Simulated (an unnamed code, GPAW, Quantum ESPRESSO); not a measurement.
# Monolayer H-NiS2: surface electronic structure, part 5 of 7

Wanted: the bands by layer, the work function or ionisation potential, and valence spectra of monolayer H-NiS2.

unnamed code, Quantum ESPRESSO 7.5 and GPAW 26.7.0; DFT, PBEsol, plane-wave PAW, default files, scalar-relativistic (the session's first sound run).

So far, work function, upper face (eV): 3.96 in steps 3, 4 and 6.

## (7) Projected DOS and spectra

Level of this step: DFT, PBEsol, plane waves, ultrasoft GBRV pseudopotentials, scalar-relativistic (Quantum ESPRESSO).

projwfc.x splits the states by atom and shell, which the spectra need, since each shell has its own cross section.

The input, projwfc.in:

```
&projwfc
  prefix = 'pes'
  outdir = './tmp'
  filpdos = 'pes'
  ngauss = 0
  degauss = 0.01102
  DeltaE = 0.05
  Emin = -30.03
  Emax = 11.97
/
```

Run with:

```console
$ OMP_NUM_THREADS=1 mpirun -n 8 projwfc.x -in projwfc.in > projwfc.out
```

Output:

```text
[banner, memory and clock lines left out]
Program PROJWFC v.7.5 starts

          URL

     ./tmp/pes.save/

     IMPORTANT: XC functional enforced from input :
     Exchange-correlation= PBESOL
                           (   1   4  10   8   0   0   0)
     Any further DFT definition will be discarded
     Please, verify this is what you really want

     Check: negative core charge=   -0.000004

     negative rho (up, down):  4.320E-04 4.320E-04

     Gaussian broadening (read from input): ngauss,degauss=   0    0.011020

     Calling projwave ....
     one sub-group per band group will be used

     linear algebra parallelized on   4 procs

  Problem Sizes
  natomwfc =           21
  nx       =           11
  nbnd     =           24
  nkstot   =           38
  npwx     =          663
  nkb      =           54

     Atomic states used for projection
     (read from pseudopotential files):

     state #   1: atom   1 (S  ), wfc  1 (l=0 m= 1)
     state #   2: atom   1 (S  ), wfc  2 (l=1 m= 1)
     state #   3: atom   1 (S  ), wfc  2 (l=1 m= 2)
     state #   4: atom   1 (S  ), wfc  2 (l=1 m= 3)
     state #   5: atom   2 (Ni ), wfc  1 (l=0 m= 1)
     state #   6: atom   2 (Ni ), wfc  2 (l=1 m= 1)
     state #   7: atom   2 (Ni ), wfc  2 (l=1 m= 2)
     state #   8: atom   2 (Ni ), wfc  2 (l=1 m= 3)
     state #   9: atom   2 (Ni ), wfc  3 (l=2 m= 1)
     state #  10: atom   2 (Ni ), wfc  3 (l=2 m= 2)
     state #  11: atom   2 (Ni ), wfc  3 (l=2 m= 3)
     state #  12: atom   2 (Ni ), wfc  3 (l=2 m= 4)
     state #  13: atom   2 (Ni ), wfc  3 (l=2 m= 5)
     state #  14: atom   2 (Ni ), wfc  4 (l=0 m= 1)
     state #  15: atom   2 (Ni ), wfc  5 (l=1 m= 1)
     state #  16: atom   2 (Ni ), wfc  5 (l=1 m= 2)
     state #  17: atom   2 (Ni ), wfc  5 (l=1 m= 3)
     state #  18: atom   3 (S  ), wfc  1 (l=0 m= 1)
     state #  19: atom   3 (S  ), wfc  2 (l=1 m= 1)
     state #  20: atom   3 (S  ), wfc  2 (l=1 m= 2)
     state #  21: atom   3 (S  ), wfc  2 (l=1 m= 3)

 k =   0.0000000000  0.0000000000  0.0000000000
==== e(   1) =  -103.72137 eV ====
     psi = 0.991*[#   5]+0.003*[#   2]+0.003*[#  19]+0.001*[#   1]+0.001*[#  18]

    |psi|^2 = 1.000
==== e(   2) =   -64.65194 eV ====
     psi = 0.999*[#   6]
    |psi|^2 = 1.000
==== e(   3) =   -64.10720 eV ====
     psi = 0.499*[#   7]+0.499*[#   8]
    |psi|^2 = 1.000
==== e(   4) =   -64.10720 eV ====
     psi = 0.499*[#   7]+0.499*[#   8]
    |psi|^2 = 1.000
==== e(   5) =   -17.33171 eV ====
     psi = 0.341*[#   1]+0.341*[#  18]+0.204*[#  14]+0.051*[#   2]+0.051*[#  19]
          +0.004*[#   5]+0.004*[#   9]
    |psi|^2 = 0.997
==== e(   6) =   -13.09017 eV ====
     psi = 0.348*[#   1]+0.348*[#  18]+0.252*[#  15]+0.025*[#   2]+0.025*[#  19]

    |psi|^2 = 0.999
==== e(   7) =    -6.91829 eV ====
     psi = 0.372*[#   2]+0.372*[#  19]+0.122*[#   9]+0.055*[#   1]+0.055*[#  18]
          +0.006*[#  14]+0.003*[#   5]
    |psi|^2 = 0.986
==== e(   8) =    -5.47534 eV ====
     psi = 0.217*[#  12]+0.217*[#  13]+0.129*[#   3]+0.129*[#   4]+0.129*[#  20]
          +0.129*[#  21]+0.011*[#  16]+0.011*[#  17]
    |psi|^2 = 0.975
==== e(   9) =    -5.47534 eV ====
     psi = 0.217*[#  12]+0.217*[#  13]+0.129*[#   3]+0.129*[#   4]+0.129*[#  20]
          +0.129*[#  21]+0.011*[#  16]+0.011*[#  17]
    |psi|^2 = 0.975
==== e(  10) =    -3.68973 eV ====
     psi = 0.376*[#  10]+0.376*[#  11]+0.058*[#   3]+0.058*[#   4]+0.058*[#  20]
          +0.058*[#  21]
    |psi|^2 = 0.985
==== e(  11) =    -3.68973 eV ====
     psi = 0.376*[#  10]+0.376*[#  11]+0.058*[#   3]+0.058*[#   4]+0.058*[#  20]
          +0.058*[#  21]
    |psi|^2 = 0.985
==== e(  12) =    -1.91943 eV ====
     psi = 0.848*[#   9]+0.059*[#   2]+0.059*[#  19]+0.010*[#  14]+0.007*[#   1]
          +0.007*[#  18]
    |psi|^2 = 0.990
==== e(  13) =    -0.12716 eV ====
     psi = 0.450*[#   2]+0.450*[#  19]+0.016*[#   1]+0.016*[#  18]+0.013*[#  15]

    |psi|^2 = 0.945
==== e(  14) =     0.09951 eV ====
     psi = 0.267*[#  12]+0.267*[#  13]+0.098*[#   3]+0.098*[#   4]+0.098*[#  20]
          +0.098*[#  21]+0.035*[#  16]+0.035*[#  17]
    |psi|^2 = 0.995
==== e(  15) =     0.09951 eV ====
     psi = 0.267*[#  12]+0.267*[#  13]+0.098*[#   3]+0.098*[#   4]+0.098*[#  20]
          +0.098*[#  21]+0.035*[#  16]+0.035*[#  17]
    |psi|^2 = 0.995
==== e(  16) =     0.29782 eV ====
     psi = 0.192*[#   3]+0.192*[#   4]+0.192*[#  20]+0.192*[#  21]+0.112*[#  10]
          +0.112*[#  11]
    |psi|^2 = 0.990
[...]
psi = 0.192*[#   3]+0.192*[#   4]+0.192*[#  20]+0.192*[#  21]+0.112*[#  10]
          +0.112*[#  11]
[...]
psi = 0.613*[#  14]+0.073*[#   1]+0.073*[#  18]+0.013*[#   9]+0.002*[#   2]
          +0.002*[#  19]
[...]
psi = 0.008*[#  14]+0.001*[#   1]+0.001*[#  18]
[...]
psi = 0.038*[#  15]+0.009*[#   2]+0.009*[#  19]+0.003*[#   1]+0.003*[#  18]

[...]
+0.017*[#  21]+0.007*[#  12]+0.007*[#  13]
[...]
+0.017*[#  21]+0.007*[#  12]+0.007*[#  13]
[...]
k =   0.0000000000  0.0962250449  0.0000000000
[...]
psi = 0.999*[#   6]
[...]
psi = 0.499*[#   7]+0.499*[#   8]
[...]
psi = 0.499*[#   7]+0.499*[#   8]
[...]
+0.010*[#  16]+0.010*[#  17]+0.004*[#   5]+0.004*[#   9]
[...]
+0.001*[#  10]+0.001*[#  11]
[...]
+0.007*[#  14]+0.004*[#  12]+0.004*[#  13]+0.004*[#   3]+0.004*[#   4]
          +0.004*[#  20]+0.004*[#  21]+0.002*[#   5]
[...]
+0.130*[#  21]+0.015*[#  14]+0.012*[#  16]+0.012*[#  17]+0.007*[#   1]
          +0.007*[#  18]+0.007*[#   2]+0.007*[#  19]+0.006*[#   9]
[...]
+0.131*[#  21]+0.015*[#  16]+0.015*[#  17]
[...]
+0.064*[#  21]+0.005*[#  15]+0.002*[#   2]+0.002*[#  19]
[...]
+0.062*[#  21]
[...]
+0.007*[#  18]+0.003*[#  12]+0.003*[#  13]+0.001*[#   3]+0.001*[#   4]
          +0.001*[#  20]+0.001*[#  21]
[...]
+0.077*[#  21]+0.030*[#  16]+0.030*[#  17]+0.028*[#  14]+0.015*[#   9]
          +0.005*[#   1]+0.005*[#  18]+0.002*[#   2]+0.002*[#  19]
[...]
+0.076*[#  21]+0.039*[#  10]+0.039*[#  11]+0.029*[#  15]+0.002*[#   1]
          +0.002*[#  18]
[...]
+0.092*[#  21]+0.040*[#  16]+0.040*[#  17]
[...]
+0.099*[#  21]+0.088*[#  10]+0.088*[#  11]+0.023*[#   1]+0.023*[#  18]
          +0.001*[#  15]
[...]
psi = 0.498*[#   7]+0.498*[#   8]
[...]
psi = 0.499*[#   7]+0.499*[#   8]
[...]
+0.021*[#  10]+0.021*[#  11]
[...]
+0.001*[#   1]+0.001*[#  18]
[...]
k =   0.0000000000 -0.5773502693  0.0000000000
[...]
psi = 0.998*[#   6]
[...]
psi = 0.498*[#   7]+0.498*[#   8]
[...]
psi = 0.499*[#   7]+0.499*[#   8]
[...]
+0.022*[#   2]+0.022*[#  19]
[...]
psi = 0.019*[#  15]+0.002*[#  10]+0.002*[#  11]
[...]
psi = 0.001*[#   2]+0.001*[#  19]
[...]
+0.001*[#  20]+0.001*[#  21]
[...]
k =   0.0833333333  0.1443375673  0.0000000000
[...]
psi = 0.989*[#   5]+0.003*[#   2]+0.003*[#  19]
[...]
psi = 0.999*[#   6]
[...]
psi = 0.499*[#   7]+0.499*[#   8]
[...]
+0.003*[#  10]+0.003*[#  11]
[...]
psi = 0.023*[#  15]+0.009*[#   2]+0.009*[#  19]
[...]
k =   0.0833333333  0.2405626122  0.0000000000
[...]
psi = 0.999*[#   6]
[...]
k =   0.0833333333  0.3367876571  0.0000000000
[...]
psi = 0.998*[#   6]
[...]
k =   0.0833333333  0.4330127020  0.0000000000
[...]
psi = 0.998*[#   6]
[...]
psi = 0.009*[#  15]+0.002*[#   2]+0.002*[#  19]
[...]
k =   0.0833333333  0.5292377469  0.0000000000
[...]
psi = 0.998*[#   6]
[...]
k =   0.1666666667  0.2886751347  0.0000000000
[...]
psi = 0.998*[#   6]
[...]
k =   0.1666666667  0.3849001796  0.0000000000
[...]
psi = 0.998*[#   6]
[...]
k =   0.1666666667  0.4811252244  0.0000000000
[...]
psi = 0.998*[#   6]
[...]
k =   0.1666666667  0.5773502693  0.0000000000
[...]
psi = 0.998*[#   6]
[...]
k =   0.2500000000  0.4330127020  0.0000000000
[...]
psi = 0.998*[#   6]
[...]
k =   0.2500000000  0.5292377469  0.0000000000
[...]
psi = 0.998*[#   6]
[...]
k =   0.3333333333  0.5773502693  0.0000000000
[...]
psi = 0.998*[#   6]
[...]
psi = 0.967*[#   9]
[...]
psi = 0.005*[#  16]+0.005*[#  17]+0.001*[#   2]+0.001*[#  19]
[...]
k =   0.0000000000  0.0000000000  0.0000000000
[...]
psi = 0.999*[#   6]
[...]
+0.006*[#  14]+0.003*[#   5]
[...]
psi = 0.008*[#  14]+0.001*[#   1]+0.001*[#  18]
[...]
k =   0.0000000000  0.0962250449  0.0000000000
[...]
psi = 0.999*[#   6]
[...]
psi = 0.499*[#   7]+0.499*[#   8]
[...]
psi = 0.499*[#   7]+0.499*[#   8]
[...]
+0.001*[#  10]+0.001*[#  11]
[...]
+0.001*[#  20]+0.001*[#  21]
[...]
+0.001*[#   2]+0.001*[#  19]
[...]
+0.001*[#   2]+0.001*[#  19]
[...]
k =   0.0000000000  0.1924500898  0.0000000000
[...]
psi = 0.989*[#   5]+0.002*[#   2]+0.002*[#  19]
[...]
psi = 0.999*[#   6]
[...]
psi = 0.499*[#   7]+0.499*[#   8]
[...]
psi = 0.499*[#   7]+0.499*[#   8]
[...]
+0.004*[#  10]+0.004*[#  11]
[...]
+0.008*[#   2]+0.008*[#  19]+0.004*[#   1]+0.004*[#  18]
[...]
+0.003*[#  20]+0.003*[#  21]+0.001*[#  12]+0.001*[#  13]
[...]
psi = 0.022*[#  15]+0.008*[#   2]+0.008*[#  19]
[...]
+0.003*[#  18]+0.002*[#   5]+0.002*[#   9]
[...]
+0.029*[#  21]+0.006*[#  12]+0.006*[#  13]
[...]
k =   0.0000000000  0.2886751346  0.0000000000
[...]
+0.002*[#  20]+0.002*[#  21]
[...]
psi = 0.999*[#   6]
[...]
psi = 0.499*[#   7]+0.499*[#   8]
[...]
psi = 0.499*[#   7]+0.499*[#   8]
[...]
+0.016*[#  16]+0.016*[#  17]+0.001*[#   1]+0.001*[#  18]
[...]
+0.141*[#  21]+0.044*[#  16]+0.044*[#  17]
[...]
+0.007*[#   1]+0.007*[#  18]+0.004*[#  16]+0.004*[#  17]
[...]
+0.020*[#   2]+0.020*[#  19]
[...]
+0.064*[#  21]+0.043*[#  16]+0.043*[#  17]
[...]
+0.001*[#   4]+0.001*[#  20]+0.001*[#  21]
[...]
+0.007*[#  20]+0.007*[#  21]+0.002*[#   1]+0.002*[#  18]
[...]
+0.002*[#   2]+0.002*[#  19]+0.001*[#   9]
[...]
+0.002*[#  11]
[...]
+0.003*[#  19]
[...]
k =   0.0000000000  0.3849001795  0.0000000000
[...]
psi = 0.998*[#   6]
[...]
psi = 0.499*[#   7]+0.499*[#   8]
[...]
psi = 0.499*[#   7]+0.499*[#   8]
[...]
+0.001*[#  21]
[...]
+0.046*[#  12]+0.046*[#  13]+0.033*[#  16]+0.033*[#  17]+0.024*[#   2]
          +0.024*[#  19]+0.003*[#   5]+0.001*[#   1]+0.001*[#  18]
[...]
+0.010*[#  14]+0.006*[#   3]+0.006*[#   4]+0.006*[#  20]+0.006*[#  21]
          +0.005*[#  16]+0.005*[#  17]+0.003*[#  12]+0.003*[#  13]+0.001*[#   5]

[...]
+0.127*[#  13]+0.063*[#  16]+0.063*[#  17]
[...]
+0.144*[#  21]+0.099*[#  15]+0.005*[#   2]+0.005*[#  19]+0.005*[#   1]
          +0.005*[#  18]
    |psi|^2 = 0.995
==== e(  11) =    -4.26283 eV ====
     psi = 0.318*[#  10]+0.318*[#  11]+0.089*[#   3]+0.089*[#   4]+0.089*[#  20]
          +0.089*[#  21]
    |psi|^2 = 0.993
==== e(  12) =    -2.62608 eV ====
     psi = 0.655*[#   9]+0.107*[#  12]+0.107*[#  13]+0.018*[#  14]+0.018*[#   2]
          +0.018*[#  19]+0.006*[#   3]+0.006*[#   4]+0.006*[#  20]+0.006*[#  21]
          +0.006*[#  16]+0.006*[#  17]+0.004*[#   1]+0.004*[#  18]
    |psi|^2 = 0.969
==== e(  13) =    -1.76879 eV ====
     psi = 0.264*[#  10]+0.264*[#  11]+0.079*[#   2]+0.079*[#  19]+0.057*[#   3]
          +0.057*[#   4]+0.057*[#  20]+0.057*[#  21]+0.053*[#  15]+0.011*[#   1]
          +0.011*[#  18]
    |psi|^2 = 0.990
==== e(  14) =    -1.75270 eV ====
     psi = 0.295*[#  12]+0.295*[#  13]+0.238*[#   9]+0.027*[#   2]+0.027*[#  19]
          +0.025*[#  16]+0.025*[#  17]+0.023*[#  14]+0.007*[#   3]+0.007*[#   4]
          +0.007*[#  20]+0.007*[#  21]+0.001*[#   1]+0.001*[#  18]
    |psi|^2 = 0.984
==== e(  15) =    -1.39029 eV ====
     psi = 0.363*[#  12]+0.363*[#  13]+0.048*[#   3]+0.048*[#   4]+0.048*[#  20]
          +0.048*[#  21]+0.035*[#  16]+0.035*[#  17]
    |psi|^2 = 0.990
==== e(  16) =     0.65846 eV ====
     psi = 0.177*[#  10]+0.177*[#  11]+0.160*[#   3]+0.160*[#   4]+0.160*[#  20]
          +0.160*[#  21]
    |psi|^2 = 0.994
==== e(  17) =     1.26660 eV ====
     psi = 0.370*[#   2]+0.370*[#  19]+0.060*[#  10]+0.060*[#  11]+0.033*[#   1]
          +0.033*[#  18]+0.006*[#  15]+0.005*[#   3]+0.005*[#   4]+0.005*[#  20]
          +0.005*[#  21]
    |psi|^2 = 0.950
==== e(  18) =     3.92089 eV ====
     psi = 0.305*[#  14]+0.131*[#  16]+0.131*[#  17]+0.050*[#   1]+0.050*[#  18]
          +0.028*[#  12]+0.028*[#  13]+0.010*[#   3]+0.010*[#
```

This step gave:

```
share of occupied states in no projected shell : 0.0117 of the occupied states in the window
DOS at the Fermi level                         : 1.356 states/eV/cell
```

The DOS has structure finer than the step of the table below, so its rows give means over 1 eV, whole bins alone (the curve runs from -19.1 to 6.07 eV). Peaks (eV: height): total -5.2: 4.7, -4.0: 4.66, -2.7: 4.59, 4.8: 4.68; Ni 3d -5.2: 1.40, -4.1: 2.16, -2.7: 4.14, -1.5: 3.39; S 3p -5.9: 3.07, -5.2: 2.78, -4.0: 2.12, 0.4: 2.66; S 3s -16.3: 1.94, -12.2: 2.83, -5.9: 0.462; Ni 4p -16.3: 0.580, -5.1: 0.477, 4.8: 0.423, 5.6: 0.462.

DOS against E, zero at the Fermi level; means over each step; values in states/eV/cell:

| E (eV) | total | Ni 3d | S 3p | S 3s | Ni 4p | Ni 4s |
| --- | --- | --- | --- | --- | --- | --- |
| -18 | 0.00280 | 1.3e-5 | 2.9e-4 | 0.00189 | 4.5e-5 | 5.5e-4 |
| -17 | 0.949 | 0.00996 | 0.100 | 0.622 | 0.109 | 0.105 |
| -16 | 1.05 | 0.0202 | 0.102 | 0.686 | 0.208 | 0.0285 |
| -15 | 0 | 0 | 0 | 0 | 0 | 0 |
| -14 | 6.4e-6 | 0 | 0 | 4.5e-6 | 1.6e-6 | 0 |
| -13 | 0.749 | 0.0126 | 0.0397 | 0.570 | 0.127 | 0 |
| -12 | 1.25 | 0.0532 | 0.0605 | 1.08 | 0.0591 | 0 |
| -11 | 0 | 0 | 0 | 0 | 0 | 0 |
| -10 | 0 | 0 | 0 | 0 | 0 | 0 |
| -9 | 0 | 0 | 0 | 0 | 0 | 0 |
| -8 | 0.742 | 0.0249 | 0.504 | 0.00109 | 0.0677 | 0.133 |
| -7 | 1.28 | 0.134 | 0.901 | 0.0262 | 0.0657 | 0.134 |
| -6 | 2.44 | 0.277 | 1.72 | 0.233 | 0.121 | 0.0540 |
| -5 | 2.91 | 0.840 | 1.74 | 0.0235 | 0.268 | 0.0148 |
| -4 | 2.62 | 1.32 | 1.12 | 0.00464 | 0.158 | 0 |
| -3 | 1.70 | 1.53 | 0.0678 | 0.00985 | 0.0227 | 0.0173 |
| -2 | 3.77 | 2.87 | 0.628 | 0.0415 | 0.140 | 0.0374 |
| -1 | 2.07 | 1.39 | 0.518 | 0.0125 | 0.114 | 0.0122 |
| 0 | 1.99 | 0.723 | 1.17 | 0.0195 | 0.0339 | 0.00274 |
| 1 | 1.45 | 0.358 | 1.01 | 0.0444 | 0.00324 | 0 |
| 2 | 1.03 | 0.140 | 0.779 | 0.0752 | 8.8e-4 | 0.00270 |
| 3 | 0.208 | 0.00138 | 0.00395 | 0.0140 | 0.00703 | 0.0563 |
| 4 | 1.85 | 0.0424 | 0.0794 | 0.0956 | 0.215 | 0.355 |
| 5 | 2.83 | 0.0494 | 0.197 | 0.0539 | 0.276 | 0.188 |

(Continued in part 6 of 7.)

[Logs are printed without paths, hosts, clocks, repeated set-up lines and the standing remarks that a program may print on its own settings, such as how far it seeks lower states.]

[Hosts, paths, dates, database ids (printed as entryN), source tags and the programs' standing remarks are cut or masked in the printed files.]

[Maps of the electrostatic potential energy from the unnamed code leave out the sawtooth potential of an applied field or a dipole correction, so their vacuum need not be flat; work functions include it.]
